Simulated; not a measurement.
# V_O (+2) in a 96-atom cell of SiO2 (P4_2/mnm)

How does the lattice of SiO2 (P4_2/mnm) respond to V_O at charge +2, and which states lie at the filling edge? The model is a cell of 96 host atoms with 1 O taken out.

Main program and level: unnamed code; plane-wave PAW DFT, r2SCAN and PBEsol; relaxation and single points of a defect supercell at fixed charge in a uniform background.

### Step 1. Starting point

The cell holds 95 atoms: 32 Si and 63 O. Cell: a = 9.926 Å, b = 9.926 Å, c = 11.836 Å, α = 53.4°, β = 53.4°, γ = 73.2°. It derives from SiO2 (space group P4_2/mnm). Nearest the centre at fractional (0.528, 0.722, 0.375): Si74 at 1.76 Å, Si84 at 1.76 Å, Si28 at 1.81 Å, O82 at 2.30 Å, O78 at 2.53 Å, O80 at 2.53 Å, O88 at 2.53 Å, O79 at 2.53 Å. The cell carries charge +2.

The host's dielectric constants go in as inputs: (3.41, 3.41, 3.58) for the electrons alone, (11.60, 11.60, 9.01) with the ions, computed on the host (DFPT, PBEsol, on the r2SCAN cell), and a cell off the functional's own equilibrium shifts the ionic part.

The cell's shortest repeat is 9.9 Å.

### Step 2. Relaxing the atoms, r2SCAN

Each atom starts 0.05 Å or so off its site in a random direction: a symmetric start keeps its symmetry, and would miss off-centre moves and Jahn–Teller distortions. Forces are taken at one point at (¼, ¼, ¼). The cell holds 2 electrons fewer than the neutral one, with a uniform background that keeps it neutral on the whole.

Input file qp2.relax/input.yaml:

```yaml
crystal:
  lattice:
    - [0.0, 8.36959071, 5.3368095]
    - [8.36959071, 0.0, 5.3368095]
    - [8.36959071, 8.36959071, 0.0]
  atoms:
    - { symbol: Si, position: [0.0, 0.0, 0.0] }
    - { symbol: Si, position: [0.25, 0.25, 0.25] }
[... 1 atom line left out ...]
    - { symbol: Si, position: [0.375, 0.375, 0.375] }
[... 6 atom lines left out ...]
    - { symbol: O, position: [0.22194833, 0.02805167, 0.375] }
[... 2 atom lines left out ...]
    - { symbol: Si, position: [0.25, 0.25, 0.75] }
[... 1 atom line left out ...]
    - { symbol: Si, position: [0.375, 0.375, 0.875] }
[... 5 atom lines left out ...]
    - { symbol: O, position: [0.27805167, 0.47194833, 0.625] }
[... 1 atom line left out ...]
    - { symbol: O, position: [0.47194833, 0.27805167, 0.625] }
[... 1 atom line left out ...]
    - { symbol: Si, position: [0.25, 0.75, 0.25] }
[... 1 atom line left out ...]
    - { symbol: Si, position: [0.375, 0.875, 0.375] }
    - { symbol: O, position: [0.0, 0.5, 0.15305167] }
    - { symbol: O, position: [0.25, 0.75, 0.40305167] }
    - { symbol: O, position: [0.0, 0.5, 0.34694833] }
[... 2 atom lines left out ...]
    - { symbol: O, position: [0.27805167, 0.97194833, 0.125] }
    - { symbol: O, position: [0.22194833, 0.52805167, 0.375] }
    - { symbol: O, position: [0.47194833, 0.77805167, 0.125] }
[... 1 atom line left out ...]
    - { symbol: Si, position: [0.25, 0.75, 0.75] }
    - { symbol: Si, position: [0.125, 0.625, 0.625] }
[... 4 atom lines left out ...]
    - { symbol: O, position: [0.25, 0.75, 0.59694833] }
[... 1 atom line left out ...]
    - { symbol: O, position: [0.27805167, 0.97194833, 0.625] }
    - { symbol: O, position: [0.22194833, 0.52805167, 0.875] }
    - { symbol: O, position: [0.47194833, 0.77805167, 0.625] }
    - { symbol: Si, position: [0.5, 0.0, 0.0] }
[... 1 atom line left out ...]
    - { symbol: Si, position: [0.625, 0.125, 0.125] }
    - { symbol: Si, position: [0.875, 0.375, 0.375] }
    - { symbol: O, position: [0.5, 0.0, 0.15305167] }
[... 1 atom line left out ...]
    - { symbol: O, position: [0.5, 0.0, 0.34694833] }
[... 2 atom lines left out ...]
    - { symbol: O, position: [0.77805167, 0.47194833, 0.125] }
    - { symbol: O, position: [0.72194833, 0.02805167, 0.375] }
[... 1 atom line left out ...]
    - { symbol: Si, position: [0.5, 0.0, 0.5] }
[... 6 atom lines left out ...]
    - { symbol: O, position: [0.75, 0.25, 0.59694833] }
[... 1 atom line left out ...]
    - { symbol: O, position: [0.77805167, 0.47194833, 0.625] }
    - { symbol: O, position: [0.72194833, 0.02805167, 0.875] }
[... 2 atom lines left out ...]
    - { symbol: Si, position: [0.75, 0.75, 0.25] }
    - { symbol: Si, position: [0.625, 0.625, 0.125] }
    - { symbol: Si, position: [0.875, 0.875, 0.375] }
[... 1 atom line left out ...]
    - { symbol: O, position: [0.75, 0.75, 0.40305167] }
    - { symbol: O, position: [0.5, 0.5, 0.34694833] }
    - { symbol: O, position: [0.75, 0.75, 0.09694833] }
    - { symbol: O, position: [0.77805167, 0.97194833, 0.125] }
    - { symbol: O, position: [0.72194833, 0.52805167, 0.375] }
    - { symbol: O, position: [0.97194833, 0.77805167, 0.125] }
    - { symbol: Si, position: [0.5, 0.5, 0.5] }
[... 1 atom line left out ...]
    - { symbol: Si, position: [0.625, 0.625, 0.625] }
    - { symbol: Si, position: [0.875, 0.875, 0.875] }
    - { symbol: O, position: [0.5, 0.5, 0.65305167] }
[... 6 atom lines left out ...]
    - { symbol: O, position: [0.97194833, 0.77805167, 0.625] }
  host:
    repeats: [2, 2, 2]
    atoms:
      - { symbol: Si, position: [0.0, 0.0, 0.0] }
      - { symbol: Si, position: [0.5, 0.5, 0.5] }
      # ... 10 more atoms of the perfect host
total_charge: 2
basis:
  ecutwfc: 500
  xc_grid: 2
hamiltonian:
  xc: r2scan
  pseudopotentials: { kind: paw, paw: { folder: soft_1 } }
kpoints:
  mp_grid: { grid: [1, 1, 1], shift: [0.25, 0.25, 0.25] }
scf:
  occupations: { method: fixed }
  max_iter: 60
output:
  forces: true
  charged_corrections:
    epsilon: [3.41, 3.41, 3.58]
    static_epsilon: [11.6, 11.6, 9.01]
    defect_position: [0.528052, 0.721948, 0.375]
relax:
  f_tol: 0.02
  max_steps: 80
  random_displacement: { amplitude: 0.05, seed: 8899 }
checkpoint:
  write: "../qp2.relax.run"
  compress: false
  write_wavefunctions: true
  write_every: 100000
```

Started as:

```
dft run input.yaml --threads 8 --pin off --max-ram 22609MiB --backend cpu --events-out ev --progress --plain --runs-dir out
```

Numbers of over 12 decimals in the logs are rounded to 6 here.

Output:

```text
[... repeated set-up lines and file paths are left out, and long positions are rounded to six places ...]
Engine: dft, aarch64-unknown-linux-gnu
Pseudopotentials: kind: paw
Pseudopotential: Si, paw, valence charge 4, recommended cutoff 500 eV (meta_gga), soft_1/Si.paw
Pseudopotential: O, paw, valence charge 6, recommended cutoff 500 eV (meta_gga), soft_1/O.paw
Functional definition: r2SCAN
  parameter k0 = 0.174
  parameter k1 = 0.065
  parameter a1 = 4.9479
  exchange = r2scan_x(k0 = k0, k1 = k1, a1 = a1)
  correlation = r2scan_c
Crystal: 95 atoms, lattice volume = 747.688 Å³
Basis set: ecut = 500 eV, 18959 PW (Γ), exchange–correlation on 150×150×180 points (8 copies of the dense FFT grid, shifted against one another)
Bands: 347, of which v1, the nominal top of the filled ones, is band 252 counted from 1 (251 counted from 0)
Symmetry: 1 space group operations
k-points: 1
Non-local potential: Si, projectors of the file, l = 0: 2, l = 1: 2, l = 2: 1
Non-local potential: O, projectors of the file, l = 0: 2, l = 1: 2, l = 2: 1
PAW form: soft (Blöchl's): semilocal exchange-correlation on the pseudo side does not see the compensation charge
PAW frozen core: Si, regenerated for the run's functional (the file was generated under x = pbe(κ = 0.804, μ = 0.219515), c = pbe(β = 0.066725))
PAW frozen core: O, regenerated for the run's functional (the file was generated under x = pbe(κ = 0.804, μ = 0.219515), c = pbe(β = 0.066725))
PAW one-centre angular grid: Si, 302 points (default); XC on 160 Gauss nodes
PAW one-centre angular grid: O, 302 points (default); XC on 160 Gauss nodes
Initial density: superposition of atomic densities (chi_scale 0.1, normalization cell, long waves kept (reshape's long-wave potential 0.18 eV rms))
Initial wavefunctions: pseudopotential atomic-orbital guess
Functional: x = r2scan, c = r2scan; τ floored in thin density (d = 2e-4 eV/Å³)
SCF iter   1: F=—  HF=-56419.193579 eV  |F-HF|=—  |Δ(HF+E_count)|=         —  Δρ=1.55e-1  dr2=1.56e2  dr2_τ=1.83e1  ethr=3.10e-3  ⟨swp⟩=5.0  Hψ=1125  notcnv=0  defer=91
preconditioner: auto → Resta (q_TF=auto, 2.555 Å⁻¹)  ε∞=3.1  [insulator: Δε(μ)=2.803 eV  Ē_g=20.836 eV  n_scr=200 (ndim 8)  ℏωp=30.5 eV  f_vac=0.000  ε∞_Penn≈3.1]
SCF iter   2: F=—  HF=-56389.865348 eV  |F-HF|=—  |Δ(HF+E_count)|=    2.93e1  Δρ=5.18e-2  dr2=1.05e1  dr2_τ=2.76e0  ethr=3.10e-3  ⟨swp⟩=4.0  Hψ=803  notcnv=0  defer=92
SCF iter   3: F=—  HF=-56394.057354 eV  |F-HF|=—  |Δ(HF+E_count)|=    4.19e0  Δρ=2.83e-2  dr2=6.99e0  dr2_τ=2.24e-1  ethr=2.07e-3  ⟨swp⟩=3.0  Hψ=448  notcnv=0  defer=92
SCF iter   4: F=—  HF=-56395.736987 eV  |F-HF|=—  |Δ(HF+E_count)|=    1.68e0  Δρ=1.99e-2  dr2=6.92e0  dr2_τ=1.67e-1  ethr=1.39e-3  ⟨swp⟩=4.0  Hψ=546  notcnv=0  defer=92
SCF iter   5: F=—  HF=-56394.915349 eV  |F-HF|=—  |Δ(HF+E_count)|=   8.22e-1  Δρ=1.11e-2  dr2=3.51e0  dr2_τ=2.51e-2  ethr=1.37e-3  ⟨swp⟩=3.0  Hψ=260  notcnv=0  defer=93
SCF iter   6: F=—  HF=-56394.427592 eV  |F-HF|=—  |Δ(HF+E_count)|=   4.88e-1  Δρ=7.80e-3  dr2=1.62e0  dr2_τ=1.48e-2  ethr=6.96e-4  ⟨swp⟩=3.0  Hψ=259  notcnv=0  defer=93
SCF iter   7: F=—  HF=-56394.292748 eV  |F-HF|=—  |Δ(HF+E_count)|=   1.35e-1  Δρ=6.52e-3  dr2=1.10e0  dr2_τ=1.07e-2  ethr=3.22e-4  ⟨swp⟩=3.0  Hψ=360  notcnv=0  defer=93
SCF iter   8: F=—  HF=-56394.262634 eV  |F-HF|=—  |Δ(HF+E_count)|=   3.01e-2  Δρ=1.20e-3  dr2=2.84e-2  dr2_τ=2.01e-3  ethr=2.19e-4  ⟨swp⟩=2.0  Hψ=257  notcnv=0  defer=93
SCF iter   9: F=—  HF=-56394.263173 eV  |F-HF|=—  |Δ(HF+E_count)|=   5.40e-4  Δρ=4.53e-4  dr2=1.49e-3  dr2_τ=8.81e-5  ethr=5.63e-6  ⟨swp⟩=3.0  Hψ=447  notcnv=0  defer=93
SCF iter  10: F=—  HF=-56394.263729 eV  |F-HF|=—  |Δ(HF+E_count)|=   5.56e-4  Δρ=3.93e-4  dr2=3.55e-3  dr2_τ=3.63e-5  ethr=2.95e-7  ⟨swp⟩=2.0  Hψ=445  notcnv=0  defer=93
SCF iter  11: F=—  HF=-56394.263802 eV  |F-HF|=—  |Δ(HF+E_count)|=   7.27e-5  Δρ=5.12e-4  dr2=6.83e-3  dr2_τ=3.51e-5  ethr=2.95e-7  ⟨swp⟩=1.0  Hψ=256  notcnv=0  defer=93
SCF iter  12: F=—  HF=-56394.263638 eV  |F-HF|=—  |Δ(HF+E_count)|=   1.64e-4  Δρ=2.07e-4  dr2=1.21e-3  dr2_τ=1.72e-5  ethr=2.95e-7  ⟨swp⟩=1.0  Hψ=256  notcnv=0  defer=93
SCF iter  13: F=-56394.263606 eV  HF=-56394.263605 eV  |F-HF|=1.53e-6  |Δ(HF+E_count)|=   3.35e-5  Δρ=1.47e-5  dr2=1.58e-6  dr2_τ=1.21e-6  ethr=1.98e-9  ⟨swp⟩=4.0  Hψ=1046  notcnv=0
SCF 1 converged in 13 iterations: F = -56394.263606 eV  dr2 = 1.58e-6
  greatest PAW one-centre occupation: 0.871 electrons in one spin orbital (limit 2), on the O atom at site 81 (counted from 0), in its partial waves of l = 0
relax step   1: F+E_penalty+E_count = -56394.26360611 eV  Δ(F+E_penalty+E_count) = +0.000e0 eV  max|allowed force component| = 4.438e0 eV/Å  Δτ_max = 0.0000 Å  (13 SCF iters, dr2 threshold 1.00e-5 eV, accepted)
[... the SCF cycles and remarks between the steps are left out from here to the last step ...]
relax step   2: F+E_penalty+E_count = -56397.51427984 eV  Δ(F+E_penalty+E_count) = -3.251e0 eV  max|allowed force component| = 4.752e0 eV/Å  Δτ_max = 0.0825 Å  (6 SCF iters, dr2 threshold 1.00e-4 eV, accepted)
relax step   3: F+E_penalty+E_count = -56400.05856280 eV  Δ(F+E_penalty+E_count) = -2.544e0 eV  max|allowed force component| = 3.424e0 eV/Å  Δτ_max = 0.1986 Å  (6 SCF iters, dr2 threshold 1.00e-4 eV, accepted)
relax step   4: F+E_penalty+E_count = -56400.57032247 eV  Δ(F+E_penalty+E_count) = -5.118e-1 eV  max|allowed force component| = 6.399e-1 eV/Å  Δτ_max = 0.0523 Å  (5 SCF iters, dr2 threshold 1.00e-4 eV, accepted)
relax step   5: F+E_penalty+E_count = -56400.63551451 eV  Δ(F+E_penalty+E_count) = -6.519e-2 eV  max|allowed force component| = 1.370e0 eV/Å  Δτ_max = 0.2000 Å  (6 SCF iters, dr2 threshold 2.56e-5 eV, accepted)
relax step   6: F+E_penalty+E_count = -56400.71355776 eV  Δ(F+E_penalty+E_count) = -7.804e-2 eV  max|allowed force component| = 1.828e-1 eV/Å  Δτ_max = 0.1485 Å  (6 SCF iters, dr2 threshold 1.00e-4 eV, accepted)
relax step   7: F+E_penalty+E_count = -56400.72539110 eV  Δ(F+E_penalty+E_count) = -1.183e-2 eV  max|allowed force component| = 1.332e-1 eV/Å  Δτ_max = 0.0659 Å  (6 SCF iters, dr2 threshold 2.09e-6 eV, accepted)
relax step   8: F+E_penalty+E_count = -56400.72708135 eV  Δ(F+E_penalty+E_count) = -1.690e-3 eV  max|allowed force component| = 8.195e-3 eV/Å  Δτ_max = 0.0039 Å  (5 SCF iters, dr2 threshold 1.11e-6 eV, accepted)
iter 1 solved again at ethr=3.45e-11 eV; its pass at ethr=3.10e-3 eV (dr2=1.74e-7 eV) is discarded
SCF iter   1: F=—  HF=-56400.727081 eV  |F-HF|=—  |Δ(HF+E_count)|=         —  Δρ=5.73e-6  dr2=1.74e-7  dr2_τ=3.56e-8  ethr=3.45e-11  ⟨swp⟩=1.0  Hψ=780  notcnv=0  defer=91
SCF iter   2: F=-56400.727081 eV  HF=-56400.727081 eV  |F-HF|=1.95e-9  |Δ(HF+E_count)|=   4.23e-9  Δρ=2.26e-6  dr2=3.15e-8  dr2_τ=2.98e-9  ethr=1.98e-11  ⟨swp⟩=2.0  Hψ=1109  notcnv=0
SCF 9 converged in 2 iterations: F = -56400.727081 eV  dr2 = 3.15e-8
relax step   9: F+E_penalty+E_count = -56400.72708142 eV  Δ(F+E_penalty+E_count) = -6.543e-8 eV  max|allowed force component| = 8.072e-3 eV/Å  Δτ_max = 0.0000 Å  (2 SCF iters, accepted)
NSCF: frozen V_eff on 1 k-points
the band table was solved once a step of the walk had ended and its energy, with any forces and stress, was formed, with the checks that follow a solve (1751 applications of the Hamiltonian). They found nothing against the state; [...]
iter 1 solved again at ethr=6.25e-12 eV; its pass at ethr=3.10e-3 eV (dr2=3.15e-8 eV) is discarded
SCF iter   1: F=—  HF=-56400.727081 eV  |F-HF|=—  |Δ(HF+E_count)|=         —  Δρ=2.26e-6  dr2=3.15e-8  dr2_τ=2.97e-9  ethr=6.25e-12  ⟨swp⟩=1.0  Hψ=966  notcnv=0
SCF iter   2: F=-56400.727081 eV  HF=-56400.727081 eV  |F-HF|=2.67e-9  |Δ(HF+E_count)|=   2.99e-9  Δρ=1.29e-6  dr2=1.11e-8  dr2_τ=4.59e-10  ethr=6.25e-12  ⟨swp⟩=3.0  Hψ=775  notcnv=0
SCF 10 converged in 2 iterations: F = -56400.727081 eV  dr2 = 1.11e-8
NSCF: frozen V_eff on 1 k-points
the band table was solved once a step of the walk had ended and its energy, with any forces and stress, was formed, with the checks that follow a solve (1120 applications of the Hamiltonian). They found nothing against the state; [...]
SCF converged after 2 iterations
Free energy (F): -56400.727081 eV
Harris-Foulkes:  -56400.727081 eV  (|F-HF|=2.67e-9)
Internal energy: -56400.727081 eV  (E = F + TS)
E sigma→0 (E₀):  -56400.727081 eV
Fermi energy:    9.825287 eV
--- Per-component energies (eV) ---
  E_band       = 581.871420
  E_kinetic    = 12484.025577
  E_local      = -19584.649978  (includes V_loc(G=0)·N_el)
  E_nonlocal   = 3869.698085
  E_hartree    = 7258.876396
  E_xc         = -6258.681222
  E_vxc        = -8222.305196  (∫ρ·V_xc dr)
  E_paw        = -27030.002415  (= ΣΔE_a)
  E_vpaw       = -2972.009510  (= ΣTr[D̂ρ^β])
  E_aug_tail   = 0.019578  (compensation charges beyond the density's cutoff)
  E_vtau       = 489.340285  (kinetic-family band-sum trace: ∫τ·v_τ [+ j·A + Jᵃ·Aᵃ] dr)
  E_ewald      = -27135.554951
  E_core_change = -4.458150  (= ΣΔE_core)
  E_smearing   = -0.000000  (= −TS)
  E_closure    = -0.000000  (closes the sum)
  E_deformation_potential = 38.146394  (in the stress; not in F)
  Σ components = -56400.727081   (vs F -56400.727081, Δ=0.00e0)
--- Forces (eV/Å), atoms counted from 1 ---
  atom   1  Si     0.00007740    -0.00054379     0.00089161
  atom   2  Si    -0.00047812     0.00121091     0.00038180
  [... 25 atoms left out ...]
  atom  28  Si    -0.00170291     0.00157155    -0.00035533
  [... 1 atom left out ...]
  atom  30  O     -0.00128039     0.00202815    -0.00023436
  [... 22 atoms left out ...]
  atom  53  O     -0.00047822     0.00158668     0.00060006
  [... 1 atom left out ...]
  atom  55  O     -0.00167471     0.00100541     0.00059341
  [... 18 atoms left out ...]
  atom  74  Si     0.00049908    -0.00075458     0.00797676
  [... 3 atoms left out ...]
  atom  78  O     -0.00112202    -0.00438822    -0.00105506
  atom  79  O      0.00463976     0.00080221     0.00142240
  atom  80  O      0.00410257     0.00122817    -0.00071430
  [... 1 atom left out ...]
  atom  82  O     -0.00351366     0.00302344    -0.00046790
  [... 1 atom left out ...]
  atom  84  Si     0.00082809     0.00001974    -0.00796555
  [... 11 atoms left out ...]
  max |Σ_I F_I| component: 7.15e-3 eV/Å
--- Charged-cell corrections in eV (Makov–Payne, q = +2.000 e, ε = [11.600, 11.600, 9.010]) ---
  F (periodic)     = -56400.727081  (uncorrected; the corrections below are reported, never added to it)
  E_corr1          = +0.859523  (monopole, q²α_M/2ε̄L, of the cell on which ε is isotropic)
  F Makov-Payne    = -56399.867558  (F + E_corr1; no measured alignment; for a localised charge, not one spread in a band: unchecked)
  no potential alignment in this run, which stands beside a crystal: run the host's input off dft write-host-input, and read the two finished runs by dft place-levels (neither reads a slab, a wire or a sheet, whose cell leaves a vacuum)
--- Band table (eV) ---
  k-point 0: bands = ["-13.4700", "-12.8732", "-12.6908", "-12.5020", [... 339 left out ...] "23.6961", "23.7244", "23.7907", "23.8530"]
--- Relaxed structure (9 steps of the walk, 9 accepted, 0 SCFs on fresh bases) ---
  F+E_penalty+E_count = -56400.72708142 eV   max|allowed force component| = 8.072e-3 eV/Å
  atoms:
    - { symbol: Si, position: [0.003986, 0.003782, -0.003791] }
    - { symbol: Si, position: [0.250486, 0.254864, 0.247398] }
    [... 25 atoms left out ...]
    - { symbol: Si, position: [0.353897, 0.895902, 0.375183] }
    [... 1 atom left out ...]
    - { symbol: O, position: [0.258969, 0.749773, 0.400953] }
    [... 22 atoms left out ...]
    - { symbol: O, position: [0.500102, -0.009301, 0.159860] }
    [... 1 atom left out ...]
    - { symbol: O, position: [0.500028, -0.009169, 0.349411] }
    [... 18 atoms left out ...]
    - { symbol: Si, position: [0.775210, 0.754193, 0.235365] }
    [... 3 atoms left out ...]
    - { symbol: O, position: [0.747477, 0.753457, 0.399458] }
    - { symbol: O, position: [0.496353, 0.502318, 0.350905] }
    - { symbol: O, position: [0.747600, 0.753362, 0.099808] }
    [... 1 atom left out ...]
    - { symbol: O, position: [0.695863, 0.553943, 0.375182] }
    [... 1 atom left out ...]
    - { symbol: Si, position: [0.495616, 0.474578, 0.514999] }
    [... 11 atoms left out ...]
```

Wall time 1.7 min (8 threads of Arm Neoverse V2, shared host); peak memory 2.4 GiB; 13 min of CPU time.

Relaxation path:

```
step  energy less that of the first step (eV)  largest force component (eV/Å)
   1                                   0.0000                          4.4377
   2                                  -3.2507                          4.7522
   3                                  -5.7950                          3.4242
   4                                  -6.3067                          0.6399
   5                                  -6.3719                          1.3696
   6                                  -6.4500                          0.1828
   7                                  -6.4618                          0.1332
   8                                  -6.4635                          0.0082
   9                                  -6.4635                          0.0081
```

The atoms that moved most (Å, from the sites as typed, ahead of the random displacement, the mean shift of all atoms taken out):

```csv
atom,dx,dy,dz,length
O82,0.216,-0.216,0.000,0.306
Si28,0.174,-0.174,0.000,0.247
Si84,-0.089,0.089,-0.158,0.202
Si74,-0.089,0.089,0.158,0.202
Si52,-0.090,0.090,0.000,0.127
O24,-0.037,0.036,-0.071,0.088
O83,-0.036,0.037,0.071,0.088
O44,-0.059,0.023,0.048,0.079
```

The largest force component ends at 0.0081 eV/Å, within the tolerance of 0.02 eV/Å. The energy fell by 6.46 eV, counted from the randomly displaced start.

The atoms nearest to the centre after the run:

```csv
atom,distance (Å)
Si74,1.960
Si84,1.962
O82,1.987
Si28,2.060
O53,2.448
O55,2.450
O30,2.450
O44,2.450
O80,2.485
O79,2.486
O78,2.486
O88,2.487
```

(Continued in part 2 of 2.)

[Logs are printed without paths, hosts, clocks, repeated set-up lines and the standing remarks that a program may print on its own settings, such as how far it seeks lower states.]

[Hosts, paths, dates, database ids (printed as entryN), source tags and the programs' standing remarks are cut or masked in the printed files.]

[A defect's name tells the site on which it was built; relaxed atoms can leave that site.]

[For some hosts the program warned that the k-mesh of the response run may be too coarse for force constants and the static dielectric constant; such warnings are not shown here.]
